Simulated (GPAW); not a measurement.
**Monolayer T-PtSe2, strain +2 %: surface electronic structure**

How far below the vacuum do the levels of monolayer T-PtSe2, strain +2 % lie, and where along the normal do they sit? Spin–orbit coupling is left out of the bands unless a step names it.

Main program and level: GPAW 26.7.0; DFT, PBEsol, PAW datasets of GPAW, plane waves, scalar-relativistic.

## Step 1: Starting point

The cell holds 3 atoms: 2 Se and 1 Pt. Cell: a = 3.798 Å, b = 3.798 Å, c = 17.531 Å, α = 90.0°, β = 90.0°, γ = 120.0°. It derives from PtSe2. How the cell was made: sheets cut from a layered crystal; 1 sheet; biaxial strain (%): 2. Regions: L1, 1 atom (1 Se); L2, 1 atom (1 Pt); L3, 1 atom (1 Se). Vacuum lies along c.

As a file:

```xyz
3
Lattice="3.7985 0.0000 0.0000 -1.8992 3.2896 0.0000 0.0000 0.0000 17.5310" Properties=species:S:1:pos:R:3
Se    0.0000    2.1931   10.0310
Pt    0.0000    0.0000    8.7655
Se    1.8992    1.0965    7.5000
```

## Step 2: Relaxing the atoms

Levels and vacuum steps follow bond lengths, so the atoms are relaxed first.

File run.py:

```python
import json
import numpy as np
from ase import Atoms
from ase.parallel import paropen
from gpaw import GPAW, PW, FermiDirac, Mixer, MixerDif, setup_paths
from ase.constraints import FixAtoms
from ase.optimize import BFGS

setup_paths.insert(0, '.')
atoms = Atoms(['Se', 'Pt', 'Se'],
              cell=[[3.79848, 0.0, 0.0], [-1.89924, 3.28958, 0.0], [0.0, 0.0, 17.531]],
              scaled_positions=[[0.333333, 0.666667, 0.572186], [0.0, 0.0, 0.5], [0.666667, 0.333333, 0.427814]],
              pbc=(True, True, True))
params = dict(mode=PW(420),
              xc='PBEsol',
              kpts={'size': (6, 6, 1), 'gamma': True},
              occupations=FermiDirac(0.02),
              nbands=-8,
              maxiter=200,
              txt='gs.txt',
              mixer=Mixer(0.05, 8, 80))
atoms.calc = calc = GPAW(**params)
opt = BFGS(atoms, trajectory='relax.traj', logfile='relax.log')
done = opt.run(fmax=0.03, steps=45)
atoms.get_potential_energy()
ef = calc.get_fermi_level()
nk, ns = len(calc.get_ibz_k_points()), calc.get_number_of_spins()
out = dict(free=atoms.get_potential_energy(force_consistent=True), ef=ef, nel=calc.get_number_of_electrons(), cell=atoms.cell[:], frac=atoms.get_scaled_positions(wrap=False),
           eig=[[calc.get_eigenvalues(k, s) for k in range(nk)] for s in range(ns)], forces=atoms.get_forces(apply_constraint=False), done=bool(done))
out['v'] = calc.get_electrostatic_potential().mean(axis=(0, 1))
with paropen('out.json', 'w') as f:
    json.dump(out, f, default=lambda a: a.tolist())
```

Command:

```
> gpaw-setup -f PBEsol Se > setup.log
> gpaw-setup -f PBEsol Pt > setup.log
> OMP_NUM_THREADS=1 mpirun -n 2 gpaw python run.py > run.log
```

Numbers of over 12 decimals in the logs are rounded to 6 here.

Log:

```text
__  _  _
 | _ |_)|_||  |
 |__||  | ||/\| - 26.7.0

units:  Angstrom and eV
cores:  2
OpenMP: True

Versions:

Paths:
        _gpaw.cpython-312-x86_64-linux-gnu.so

Git-hashes:

OMP_NUM_THREADS: 1

Environment variables:
  GPAW_CPUPY:          False
  GPAW_DEBUG:          False
  GPAW_MPI_BACKEND:    cgpaw
  GPAW_MPI_OPTIONS:    None
  GPAW_NO_C_EXTENSION: False
  GPAW_NO_GPU_MPI:     False
  GPAW_TRACE:          False
  GPAW_USE_GPUS:       False

Input parameters:
  mode=PW(ecut=420.0),
  kpts=MonkhorstPack(size=(6, 6, 1), gamma=True),
  maxiter=200,
  mixer=Pulay(name='pulay', nmaxold=8, beta=0.05, weight=80, sigma=0.015, g_ss=None),
  nbands=-8,
  occupations=Occupations(name='fermi-dirac', width=0.02, fixmagmom=False),
  xc=XC(name='PBEsol')

Diagonalizing LCAO Hamiltonian
Converting LCAO to pw mode

        Se

       Pt
            Se

Atoms  # Å, Bohr magnetons
|   | symbol |         x |        y |         z |    initial magnetic moments |
|---|--------|-----------|----------|-----------|-----------------------------|
| 0 |     Se | -0.000002 | 2.193054 | 10.030993 | ( 0.0000,  0.0000,  0.0000) |
| 1 |     Pt |  0.000000 | 0.000000 |  8.765500 | ( 0.0000,  0.0000,  0.0000) |
| 2 |     Se |  1.899242 | 1.096526 |  7.500007 | ( 0.0000,  0.0000,  0.0000) |

Unit cell  # Å
| periodic |         x |        y |         z |   lengths |     angles |
|----------|-----------|----------|-----------|-----------|------------|
|      yes |  3.798480 | 0.000000 |  0.000000 |  3.798480 |  90.000000 |
|      yes | -1.899240 | 3.289580 |  0.000000 |  3.798480 |  90.000000 |
|      yes |  0.000000 | 0.000000 | 17.531000 | 17.531000 | 120.000001 |

Number of symmetries: 2
Symmetry operations  # r_c * U_cc + t_c -> r_c
|   | kind |            matrix            |
|---|------|------------------------------|
| 0 |  E   |  1, 0, 0,  0, 1, 0,  0, 0, 1 |
| 1 |  i   | -1, 0, 0,  0,-1, 0,  0, 0,-1 |

BZ-sampling:
  Number of BZ points: 36
  Number of IBZ points: 20

  Monkhorst-Pack size: [6, 6, 1]
  Monkhorst-Pack shift: [0.083333, 0.083333, 0.0]

K-points  # in reciprocal-cell coordinates
|     |                                coordinates |     weight |
|-----|--------------------------------------------|------------|
|   0 | (  0.00000000,   0.00000000,   0.00000000) | 0.02777778 |
|   1 | (  0.00000000,   0.16666667,   0.00000000) | 0.05555556 |
|   2 | (  0.00000000,   0.33333333,   0.00000000) | 0.05555556 |
|   3 | (  0.00000000,   0.50000000,   0.00000000) | 0.02777778 |
|   4 | (  0.16666667,  -0.33333333,   0.00000000) | 0.05555556 |
|   5 | (  0.16666667,  -0.16666667,   0.00000000) | 0.05555556 |
|   6 | (  0.16666667,   0.00000000,   0.00000000) | 0.05555556 |
|   7 | (  0.16666667,   0.16666667,   0.00000000) | 0.05555556 |
|   8 | (  0.16666667,   0.33333333,   0.00000000) | 0.05555556 |
|   9 | (  0.16666667,   0.50000000,   0.00000000) | 0.05555556 |
| ... |                                            |            |
|  19 | (  0.50000000,   0.50000000,   0.00000000) | 0.02777778 |

Plane wave coefficients: 4301
Cutoff: 420.0 eV

Spin-components: 1 (collinear spins)
Bands:           22
Projectors:      16
Spin-degeneracy: 2
Datatype:        complex128

  Storage: CPU
  Wave functions: 30_152_320 bytes (15_076_160 per core)
  Projectors: 31_522_880 bytes (15_761_440 per core)

Parallelization:
  kpt:    2
  domain: 1
  band:   1

Density:
  Valence electrons: 28.0
  Components: 1
  Grid points: [18 18 84]
  Charge: 0.0  # |e|

Potential:
  Grid points: [18 18 84]

species:
  Se:
    name:    Selenium
    Z:       34.0
    valence: 6
    core:    28
    charge:  0.0  # [|e|]
    compensation charges:
      type: gauss
      rc: 0.27  # [Å]
      lmax: 2
    cutoffs:
      filter: 1.77  # [Å]
      core: 2.67  # [Å]
    projectors
    | kind |    occ | energy [eV] | rcut [Å] |
    |------|--------|-------------|----------|
    |   4s |  2.000 |     -17.281 |    0.847 |
    |   4p |  4.000 |      -6.511 |    1.005 |
    |    s |        |       9.930 |    0.847 |
    |    p |        |      20.700 |    1.005 |
    |    d |        |       0.000 |    0.847 |

    Using partial waves for Se as LCAO basis

  Pt:
    name:    Platinum
    Z:       78.0
    valence: 16
    core:    62
    charge:  0.0  # [|e|]
    compensation charges:
      type: gauss
      rc: 0.41  # [Å]
      lmax: 2
    cutoffs:
      filter: 2.26  # [Å]
      core: 2.26  # [Å]
    projectors
    | kind |    occ | energy [eV] | rcut [Å] |
    |------|--------|-------------|----------|
    |   6s |  1.000 |      -5.666 |    1.307 |
    |   5p |  6.000 |     -56.073 |    1.371 |
    |   6p |  0.000 |      -0.783 |    1.371 |
    |   5d |  9.000 |      -6.179 |    1.307 |
    |    s |        |      21.545 |    1.307 |
    |    d |        |      21.032 |    1.307 |

    Using partial waves for Pt as LCAO basis

Reference energy: -632352.254211  # eV

eigensolver:
  PPCG
  Converge bands: occupied
  niter=2

density mixing:
  Pulay-Mixer
  Linear mixing parameters: 0.05
  Old densities: 8
  Fourier metric: weight=80, sigma=0.015

occupation numbers:
  Fermi-Dirac:
    width: 0.0200  # eV

poisson solver:
  ecut: 3360.0  # eV

xc functional:
  name: PBEsol with 2 nearest neighbor stencil

Initialization done in: 2.316 s

convergence criteria:
- Maximum [total energy] change in last 3 cyles: 0.0005 eV / valence electron
- Maximum integral of absolute [dens]ity change: 0.0001 electrons / valence electron
- Maximum integral of absolute [eigenst]ate change: 4e-08 eV^2 / valence electron
maximum number of iterations: 200

SCF iterations
|iter     |     time |      energy | eigst |  dens |
|---------|----------|-------------|-------|-------|
|iter:   1|          |  -16.978862 | +0.14 |       |
|iter:   2|          |  -16.607545 | -1.55 | -1.10 |
|iter:   3|          |  -16.079393 | -1.23 | -1.17 |
|iter:   4|          |  -15.999486 | -2.48 | -1.42 |
|iter:   5|          |  -15.975583 | -3.09 | -1.65 |
|iter:   6|          |  -15.965083 | -3.07 | -1.96 |
|iter:   7|          |  -15.964753c| -3.64 | -2.56 |
|iter:   8|          |  -15.964535c| -4.24 | -2.71 |
|iter:   9|          |  -15.964509c| -4.81 | -3.27 |
|iter:  10|          |  -15.964532c| -5.29 | -3.50 |
|iter:  11|          |  -15.964534c| -5.57 | -3.73 |
|iter:  12|          |  -15.964535c| -6.19 | -4.50c|
|iter:  13|          |  -15.964536c| -6.33 | -4.50c|
|iter:  14|          |  -15.964536c| -6.85 | -5.12c|
|iter:  15|          |  -15.964536c| -7.37 | -5.25c|
|iter:  16|          |  -15.964536c| -7.47c| -5.33c|

Converged in 16 steps
SCF loop duration: 18.876 s (1.180 s/step)
Energy contributions relative to reference atoms: (reference = -632352.254211)

Energy contributions:
  Kinetic:          -6.631297
  Coulomb:           2.870282
  Zero:             -0.616250
  External:          0.000000
  Xc:              -11.587270
  Entropy:          -0.000000
  Spinorbit:         0.000000
  ----------------------------
  Free energy:     -15.964536
  Extrapolated:    -15.964536

dipole moment: (-6.554695, -11.353064, 0.000133)  # |e|*Ang

Fermi level: -1.293
Eigenvalues  # (at kpt = [0.000, 0.000, 0.000])
| band index |      eig [eV] | occ [0-2] |
|------------|---------------|-----------|
|          0 |       -54.954 |     2.000 |
|        ... |               |           |
|          6 |        -7.316 |     2.000 |
|          7 |        -7.064 |     2.000 |
|          8 |        -4.998 |     2.000 |
|          9 |        -4.997 |     2.000 |
|         10 |        -3.303 |     2.000 |
|         11 |        -2.694 |     2.000 |
|         12 |        -2.321 |     2.000 |
|         13 |        -2.321 |     2.000 |
|         14 |         0.664 |     0.000 |
|         15 |         0.664 |     0.000 |
|         16 |         2.310 |     0.000 |
|         17 |         3.041 |     0.000 |
|         18 |         3.462 |     0.000 |
|         19 |         3.521 |     0.000 |
|         20 |         4.829 |     0.000 |
|         21 |         5.505 |     0.000 |

Gap: 1.552 eV
Transition (v -> c):
  (s=0, k=4, n=13, [0.17, -0.33, 0.00]) -> (s=0, k=6, n=14, [0.17, 0.00, 0.00])
Direct/indirect transitions are different
Direct gap: 1.648 eV
Transition at: (s=0, k=6, n=13, [0.17, 0.00, 0.00])

Forces  # eV/Ang
|        x |        y |        z |
|----------|----------|----------|
|  0.00002 | -0.00006 | -0.28927 |  # Se   0
|  0.00000 |  0.00000 |  0.00000 |  # Pt   1
| -0.00002 |  0.00006 |  0.28927 |  # Se   2

Force computation time: 0.101  # s

        Se

       Pt
            Se

Atoms  # Å, Bohr magnetons
|   | symbol |         x |        y |         z |    initial magnetic moments |
|---|--------|-----------|----------|-----------|-----------------------------|
| 0 |     Se | -0.000002 | 2.193054 | 10.026860 | ( 0.0000,  0.0000,  0.0000) |
| 1 |     Pt |  0.000000 | 0.000000 |  8.765500 | ( 0.0000,  0.0000,  0.0000) |
| 2 |     Se |  1.899242 | 1.096526 |  7.504140 | ( 0.0000,  0.0000,  0.0000) |

Unit cell  # Å
| periodic |         x |        y |         z |   lengths |     angles |
|----------|-----------|----------|-----------|-----------|------------|
|      yes |  3.798480 | 0.000000 |  0.000000 |  3.798480 |  90.000000 |
|      yes | -1.899240 | 3.289580 |  0.000000 |  3.798480 |  90.000000 |
|      yes |  0.000000 | 0.000000 | 17.531000 | 17.531000 | 120.000001 |

Initialization done in: 0.259 s

convergence criteria:
- Maximum [total energy] change in last 3 cyles: 0.0005 eV / valence electron
- Maximum integral of absolute [dens]ity change: 0.0001 electrons / valence electron
- Maximum integral of absolute [eigenst]ate change: 4e-08 eV^2 / valence electron
maximum number of iterations: 200

SCF iterations
|iter     |     time |      energy | eigst |  dens |
|---------|----------|-------------|-------|-------|
|iter:   1|          |  -15.967089c| -4.21 |       |
|iter:   2|          |  -15.967003c| -5.91 | -3.09 |
|iter:   3|          |  -15.966822c| -5.23 | -3.17 |
|iter:   4|          |  -15.966756c| -5.66 | -3.43 |
|iter:   5|          |  -15.966751c| -6.44 | -3.83 |
|iter:   6|          |  -15.966742c| -6.37 | -3.74 |
|iter:   7|          |  -15.966742c| -7.74c| -4.26c|

Converged in 7 steps
SCF loop duration: 8.166 s (1.167 s/step)
Energy contributions relative to reference atoms: (reference = -632352.254211)

Energy contributions:
  Kinetic:          -6.193144
  Coulomb:           2.506388
  Zero:             -0.617147
  External:          0.000000
  Xc:              -11.662839
  Entropy:          -0.000000
  Spinorbit:         0.000000
  ----------------------------
  Free energy:     -15.966742
  Extrapolated:    -15.966742

dipole moment: (-6.555287, -11.354089, -0.001283)  # |e|*Ang

Fermi level: -1.293
Eigenvalues  # (at kpt = [0.000, 0.000, 0.000])
| band index |      eig [eV] | occ [0-2] |
|------------|---------------|-----------|
|          0 |       -54.962 |     2.000 |
|        ... |               |           |
|          6 |        -7.339 |     2.000 |
|          7 |        -7.069 |     2.000 |
|          8 |        -5.008 |     2.000 |
|          9 |        -5.007 |     2.000 |
|         10 |        -3.296 |     2.000 |
|         11 |        -2.692 |     2.000 |
|         12 |        -2.326 |     2.000 |
|         13 |        -2.326 |     2.000 |
|         14 |         0.674 |     0.000 |
|         15 |         0.674 |     0.000 |
|         16 |         2.317 |     0.000 |
|         17 |         3.036 |     0.000 |
|         18 |         3.466 |     0.000 |
|         19 |         3.523 |     0.000 |
|         20 |         4.830 |     0.000 |
|         21 |         5.502 |     0.000 |

Gap: 1.551 eV
Transition (v -> c):
  (s=0, k=4, n=13, [0.17, -0.33, 0.00]) -> (s=0, k=6, n=14, [0.17, 0.00, 0.00])
Direct/indirect transitions are different
Direct gap: 1.648 eV
Transition at: (s=0, k=6, n=13, [0.17, 0.00, 0.00])

Forces  # eV/Ang
|        x |        y |        z |
|----------|----------|----------|
|  0.00001 | -0.00005 | -0.25853 |  # Se   0
|  0.00000 |  0.00000 |  0.00000 |  # Pt   1
| -0.00001 |  0.00005 |  0.25853 |  # Se   2

Force computation time: 0.096  # s

        Se

       Pt
            Se

Atoms  # Å, Bohr magnetons
|   | symbol |         x |        y |        z |    initial magnetic moments |
|---|--------|-----------|----------|----------|-----------------------------|
| 0 |     Se | -0.000000 | 2.193047 | 9.992100 | ( 0.0000,  0.0000,  0.0000) |
| 1 |     Pt |  0.000000 | 0.000000 | 8.765500 | ( 0.0000,  0.0000,  0.0000) |
| 2 |     Se |  1.899240 | 1.096533 | 7.538900 | ( 0.0000,  0.0000,  0.0000) |

Unit cell  # Å
| periodic |         x |        y |         z |   lengths |     angles |
|----------|-----------|----------|-----------|-----------|------------|
|      yes |  3.798480 | 0.000000 |  0.000000 |  3.798480 |  90.000000 |
|      yes | -1.899240 | 3.289580 |  0.000000 |  3.798480 |  90.000000 |
|      yes |  0.000000 | 0.000000 | 17.531000 | 17.531000 | 120.000001 |

Initialization done in: 0.267 s

convergence criteria:
- Maximum [total energy] change in last 3 cyles: 0.0005 eV / valence electron
- Maximum integral of absolute [dens]ity change: 0.0001 electrons / valence electron
- Maximum integral of absolute [eigenst]ate change: 4e-08 eV^2 / valence electron
maximum number of iterations: 200

SCF iterations
|iter     |     time |      energy | eigst |  dens |
|---------|----------|-------------|-------|-------|
|iter:   1|          |  -15.993536 | -2.36 |       |
|iter:   2|          |  -15.987908 | -4.10 | -2.18 |
|iter:   3|          |  -15.975565 | -3.37 | -2.26 |
|iter:   4|          |  -15.971242 | -3.84 | -2.53 |
|iter:   5|          |  -15.970983c| -4.77 | -2.90 |
|iter:   6|          |  -15.970393c| -4.66 | -2.85 |
|iter:   7|          |  -15.970394c| -5.92 | -3.34 |
|iter:   8|          |  -15.970374c| -5.64 | -3.36 |
|iter:   9|          |  -15.970374c| -7.43c| -4.10c|

Converged in 9 steps
SCF loop duration: 10.362 s (1.151 s/step)
Energy contributions relative to reference atoms: (reference = -632352.254211)

Energy contributions:
  Kinetic:          -2.003998
  Coulomb:          -1.010254
  Zero:             -0.622053
  External:          0.000000
  Xc:              -12.334069
  Entropy:          -0.000000
  Spinorbit:         0.000000
  ----------------------------
  Free energy:     -15.970374
  Extrapolated:    -15.970374

dipole moment: (-6.558881, -11.360314, -0.000750)  # |e|*Ang

Fermi level: -1.193
Eigenvalues  # (at kpt = [0.000, 0.000, 0.000])
| band index |      eig [eV] | occ [0-2] |
|------------|---------------|-----------|
|          0 |       -55.036 |     2.000 |
|        ... |               |           |
|          6 |        -7.538 |     2.000 |
|          7 |        -7.115 |     2.000 |
|          8 |        -5.097 |     2.000 |
|          9 |        -5.096 |     2.000 |
|         10 |        -3.240 |     2.000 |
|         11 |        -2.684 |     2.000 |
|         12 |        -2.372 |     2.000 |
|         13 |        -2.372 |     2.000 |
|         14 |         0.751 |     0.000 |
|         15 |         0.751 |     0.000 |
|         16 |         2.368 |     0.000 |
|         17 |         2.996 |     0.000 |
|         18 |         3.505 |     0.000 |
|         19 |         3.545 |     0.000 |
|         20 |         4.840 |     0.000 |
|         21 |         5.483 |     0.000 |

Gap: 1.536 eV
Transition (v -> c):
  (s=0, k=4, n=13, [0.17, -0.33, 0.00]) -> (s=0, k=6, n=14, [0.17, 0.00, 0.00])
Direct/indirect transitions are different
Direct gap: 1.611 eV
Transition at: (s=0, k=11, n=13, [0.33, -0.17, 0.00])

Forces  # eV/Ang
|        x |        y |        z |
|----------|----------|----------|
|  0.00000 |  0.00001 |  0.12494 |  # Se   0
|  0.00000 |  0.00000 |  0.00000 |  # Pt   1
| -0.00000 | -0.00001 | -0.12494 |  # Se   2

Force computation time: 0.112  # s

        Se

       Pt
            Se

Atoms  # Å, Bohr magnetons
|   | symbol |         x |        y |         z |    initial magnetic moments |
|---|--------|-----------|----------|-----------|-----------------------------|
| 0 |     Se | -0.000000 | 2.193049 | 10.003425 | ( 0.0000,  0.0000,  0.0000) |
| 1 |     Pt |  0.000000 | 0.000000 |  8.765500 | ( 0.0000,  0.0000,  0.0000) |
| 2 |     Se |  1.899240 | 1.096531 |  7.527575 | ( 0.0000,  0.0000,  0.0000) |

Unit cell  # Å
| periodic |         x |        y |         z |   lengths |     angles |
|----------|-----------|----------|-----------|-----------|------------|
|      yes |  3.798480 | 0.000000 |  0.000000 |  3.798480 |  90.000000 |
|      yes | -1.899240 | 3.289580 |  0.000000 |  3.798480 |  90.000000 |
|      yes |  0.000000 | 0.000000 | 17.531000 | 17.531000 | 120.000001 |

Initialization done in: 0.285 s

convergence criteria:
- Maximum [total energy] change in last 3 cyles: 0.0005 eV / valence electron
- Maximum integral of absolute [dens]ity change: 0.0001 electrons / valence electron
- Maximum integral of absolute [eigenst]ate change: 4e-08 eV^2 / valence electron
maximum number of iterations: 200

SCF iterations
|iter     |     time |      energy | eigst |  dens |
|---------|----------|-------------|-------|-------|
|iter:   1|          |  -15.974657c| -3.32 |       |
|iter:   2|          |  -15.974039c| -5.06 | -2.66 |
|iter:   3|          |  -15.972719c| -4.36 | -2.74 |
|iter:   4|          |  -15.972259c| -4.80 | -3.01 |
|iter:   5|          |  -15.972226c| -5.47 | -3.41 |
|iter:   6|          |  -15.972162c| -5.46 | -3.30 |
|iter:   7|          |  -15.972161c| -6.89 | -3.84 |
|iter:   8|          |  -15.972160c| -6.78 | -3.87 |
|iter:   9|          |  -15.972160c| -7.84c| -4.56c|

Converged in 9 steps
SCF loop duration: 10.416 s (1.157 s/step)
Energy contributions relative to reference atoms: (reference = -632352.254211)

Energy contributions:
  Kinetic:          -3.470347
  Coulomb:           0.227915
  Zero:             -0.620130
  External:          0.000000
  Xc:              -12.109597
  Entropy:          -0.000000
  Spinorbit:         0.000000
  ----------------------------
  Free energy:     -15.972160
  Extrapolated:    -15.972160

dipole moment: (-6.557667, -11.358212, 0.000442)  # |e|*Ang

Fermi level: -1.193
Eigenvalues  # (at kpt = [0.000, 0.000, 0.000])
| band index |      eig [eV] | occ [0-2] |
|------------|---------------|-----------|
|          0 |       -55.012 |     2.000 |
|        ... |               |           |
|          6 |        -7.472 |     2.000 |
|          7 |        -7.099 |     2.000 |
|          8 |        -5.067 |     2.000 |
|          9 |        -5.067 |     2.000 |
|         10 |        -3.258 |     2.000 |
|         11 |        -2.685 |     2.000 |
|         12 |        -2.356 |     2.000 |
|         13 |        -2.356 |     2.000 |
|         14 |         0.727 |     0.000 |
|         15 |         0.727 |     0.000 |
|         16 |         2.353 |     0.000 |
|         17 |         3.010 |     0.000 |
|         18 |         3.493 |     0.000 |
|         19 |         3.540 |     0.000 |
|         20 |         4.838 |     0.000 |
|         21 |         5.491 |     0.000 |

Gap: 1.542 eV
Transition (v -> c):
  (s=0, k=4, n=13, [0.17, -0.33, 0.00]) -> (s=0, k=6, n=14, [0.17, 0.00, 0.00])
Direct/indirect transitions are different
Direct gap: 1.628 eV
Transition at: (s=0, k=11, n=13, [0.33, -0.17, 0.00])

Forces  # eV/Ang
|        x |        y |        z |
|----------|----------|----------|
|  0.00000 | -0.00000 |  0.02066 |  # Se   0
|  0.00000 |  0.00000 |  0.00000 |  # Pt   1
| -0.00000 |  0.00000 | -0.02066 |  # Se   2

Force computation time: 0.100  # s
```

It took 53 s on 2 MPI ranks of Intel Xeon at 2.80GHz (Skylake/Cascade Lake), shared host; 1.8 min of CPU time.

(Continued in part 2 of 3.)

[Logs are printed without paths, hosts, clocks, repeated set-up lines and the standing remarks that a program may print on its own settings, such as how far it seeks lower states.]

[Hosts, paths, dates, database ids (printed as entryN), source tags and the programs' standing remarks are cut or masked in the printed files.]

[Maps of the electrostatic potential energy from the unnamed code leave out the sawtooth potential of an applied field or a dipole correction, so their vacuum need not be flat; work functions include it.]
